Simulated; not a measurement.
# How Be2C absorbs and reflects light, part 2 of 2

What colour and refractive index does Be2C have at this level of theory? The cell comes from an older database entry, whose edges can differ from later determinations, mostly by under a per cent.

DFT, PBE, plane-wave PAW, default files, scalar-relativistic, independent-particle optical response without local fields.

So far. Step 2 (Ground state and bands): There is a gap, 1.17 eV on the path, so no carriers' term is needed. The cell is left with a pressure of -0.2 GPa, as it stands unrelaxed at this level.

The database entry behind the starting cell differs from later determinations by our own check (0.1 to 0.3 % short, probably kX units), so it need not match the best structure at ambient conditions.

### 3. Spectrum (continued)

At chosen wavelengths:

```
wavelength (nm)     n      k  R (%)        1/α
           1064  2.72  0.000   21.4  over 1 mm
            800  2.74  0.000   21.7  over 1 mm
            633  2.78  0.000   22.2  over 1 mm
            532  2.82  0.000   22.7  over 1 mm
            405  2.94  0.000   24.2  over 1 mm
            308  3.29  0.006   28.5     3.8 µm
            248  3.49  0.408   31.4      48 nm
```

Rows near the edge hang on the gap, which this functional as a rule makes too small, and phonon-assisted absorption is left out.

A film 1 µm thick would pass 63 % of daylight and look colourless, dimmed by reflection in transmission (x = 0.315, y = 0.331).

The f-sum over the summed bands holds 7.4 of the cell's 8 electrons outside the frozen cores. Up to 20 eV the strength has a mean oscillator energy of 8.3 eV, close to the main peak.

### 4. Static response with local fields

Perturbation theory gives the static response with local fields and the functional's kernel, and it needs no empty bands.

This step: DFT, PBE, plane-wave PAW, default files, scalar-relativistic, static field response by perturbation theory with local fields.

File input.yaml:

```yaml
crystal:
  lattice:
    - [0.0, 2.165, 2.165]
    - [2.165, 0.0, 2.165]
    - [2.165, 2.165, 0.0]
  atoms:
    - { symbol: C, position: [0.0, 0.0, 0.0] }
    - { symbol: Be, position: [0.75, 0.75, 0.75] }
    - { symbol: Be, position: [0.25, 0.25, 0.25] }
kpoints:
  mp_grid: { grid: [9, 9, 9] }
scf:
  occupations: { method: fixed }
hamiltonian:
  xc: pbe
  pseudopotentials: { kind: paw }
dielectric: {}
```

Started as:

```
$ dft run input.yaml --threads 2 --pin off --max-ram 5120MiB --backend cpu --events-out ev --progress --plain --runs-dir out
```

Numbers of over 12 decimals in the logs are rounded to 6 here.

The program printed:

```text
[...]
Crystal: 3 atoms, lattice volume = 20.296 Å³
Basis set: ecut = 420 eV, 411 PW (Γ), exchange–correlation on 48×48×48 points (8 copies of the dense FFT grid, shifted against one another)
Bands: 8, of which v1, the nominal top of the filled ones, is band 4 counted from 1 (3 counted from 0)
Symmetry: 48 space group operations
k-points: 75 of 729 (irreducible under 8 space group operations, time reversal used)
[...]
SCF iter   1: F=—  HF=-437.171923 eV  |F-HF|=—  |Δ(HF+E_count)|=         —  Δρ=6.53e-4  dr2=1.83e-5  ethr=1.77e-3  ⟨swp⟩=4.5  Hψ=4023  notcnv=0  defer=77
[...]
SCF iter   7: F=-437.172138 eV  HF=-437.172138 eV  |F-HF|=3.18e-12  |Δ(HF+E_count)|=  1.28e-10  Δρ=1.50e-7  dr2=4.56e-12  ethr=1.25e-12  ⟨swp⟩=2.6  Hψ=1746  notcnv=0
SCF 1 converged in 7 iterations: F = -437.172138 eV  dr2 = 4.56e-12
[...]
DFPT response loops at Γ: preconditioner auto → none (the input reference at scf.mixing.eps_inf says where Resta's filter doesn't serve); β = 0.50; Broyden in place of MSR1
── the response to a field inside a basis, on 10×10×10 k-points: an SCF that follows is theirs, and a resumed run solves both again ──
Bands: 5, of which v1, the nominal top of the filled ones, is band 4 counted from 1 (3 counted from 0)
k-points: 110 of 1000 (irreducible under 12 space group operations)
[...]
Eigensolver: Dense (110 Hₖ)
SCF iter   1: F=—  HF=-437.173492 eV  |F-HF|=—  |Δ(HF+E_count)|=         —  Δρ=3.58e-4  dr2=3.88e-6  ethr=1.00e-1
[...]
SCF iter   4: F=-437.173499 eV  HF=-437.173499 eV  |F-HF|=4.25e-10  |Δ(HF+E_count)|=   2.25e-8  Δρ=3.53e-6  dr2=8.24e-10  ethr=2.31e-9
SCF 1 converged in 4 iterations: F = -437.173499 eV  dr2 = 8.24e-10
[...]
SCF converged after 7 iterations
Free energy (F): -437.172138 eV
[...]
Internal energy: -437.172138 eV  (E = F + TS)
E sigma→0 (E₀):  -437.172138 eV
Fermi energy:    9.578836 eV
[...]
--- Band table (eV; the first three rows and the last of 75) ---
[...]
--- Dielectric response (ions clamped): 3 representative field directions + reference, inside a basis on a mesh of 1000 k-points (Σ response iterations 12) ---
  ε∞ (high-frequency dielectric tensor):
        6.981469     0.000000     0.000000
        0.000000     6.981469    -0.000000
        0.000000    -0.000000     6.981469
  Born effective charges Z* (e; rows j = field, columns β = displacement):
    site 0:
        -3.08163    0.00000   -0.00000
        -0.00000   -3.08163   -0.00000
        -0.00000   -0.00000   -3.08163
    site 1:
         1.54082   -0.00000    0.00000
        -0.00000    1.54082    0.00000
         0.00000    0.00000    1.54082
    site 2:
         1.54082   -0.00000    0.00000
         0.00000    1.54082    0.00000
         0.00000    0.00000    1.54082
  Z* charge neutrality: 1.075e-3 e pre-enforcement
  solved inside a basis spanned on kpoints, on 10×10×10 k-points, its susceptibility summed on 14×14×14: ε∞ is read to err by 2.1e-2, Z* by 1.1e-2 e (field_mesh: kpoints solves on kpoints); Z* is corrected for what the basis lacks
```

Elapsed: 9.5 s, on 2 threads of Arm Neoverse V1, shared host; peak memory 0.34 GiB; 18 s of CPU time.

Read-outs, printed or worked out from the files:

| Item | Value |
| --- | --- |
| electronic dielectric constant ε∞, mean over x, y and z (by symmetry where fewer were run) | 6.981 |

ε∞ with local fields:

```
6.98 0.00 0.00
0.00 6.98 0.00
0.00 0.00 6.98
```

Diagonal elements. Born, by row:

```csv
atom,Z*xx (e),Z*yy (e),Z*zz (e)
C1,-3.082,-3.082,-3.082
Be2,1.541,1.541,1.541
Be3,1.541,1.541,1.541
```

Mean Born charges are C -3.08 and Be +1.54, against formal valences of -4 and +2. They fall short of the ionic values, as in covalent bonds.

### 5. Results

- gap on the path: 1.17 eV
- least direct gap on the path: 4.14 eV
- electronic dielectric constant ε∞, mean over x, y and z (by symmetry where fewer were run) (independent particles): 7.25
- absorption onset, first axis (α over 10⁴ cm⁻¹, or the direct gap if that lies higher): 4.14 eV
- main peak of Im epsilon, first axis: 7.38 eV
- electronic dielectric constant ε∞, mean over x, y and z (by symmetry where fewer were run) (static response with local fields): 6.98

**Reading.** At this level (PBE, independent particles) Be2C has ε∞ = 7.25 (6.98 with local fields) and n = 2.71 at 1550 nm; absorption sets in near 4.1 eV, and Im ε peaks at 7.4 eV. The gap is indirect (1.17 eV), so absorption without phonons can begin only at the direct gap of 4.14 eV. Lines 0.1 eV wide carry a tail of absorption under the direct gap, past the threshold already at 4.08 eV. Absorption passes 10⁴ cm⁻¹ from the direct gap on, 4.14 eV, in the ultraviolet, so the visible is passed, but for phonon-assisted absorption over the indirect gap, which is left out. The f-sum over the summed bands holds 7.4 of the cell's 8 electrons outside the frozen cores. Up to 20 eV the strength has a mean oscillator energy of 8.3 eV, close to the main peak. A film 1 µm thick would pass 63 % of daylight and look colourless, dimmed by reflection in transmission (x = 0.315, y = 0.331). With local fields and the functional's kernel the static response is 6.98 against 7.25 for independent particles (-4 %). In the base spectrum excitons and phonon-assisted transitions are missing, and so are local fields; PBE gaps are as a rule too small, which pulls the onset down and ε∞ up. In the base run ε includes the program's bounded estimate of what the bands above those summed add. Besides steps told in other documents, this task had 1 step that ran out of time; those not told in a step above aren't shown.

[Logs are printed without paths, hosts, clocks, repeated set-up lines and the standing remarks that a program may print on its own settings, such as how far it seeks lower states.]

[Hosts, paths, dates, database ids (printed as entryN), source tags and the programs' standing remarks are cut or masked in the printed files.]
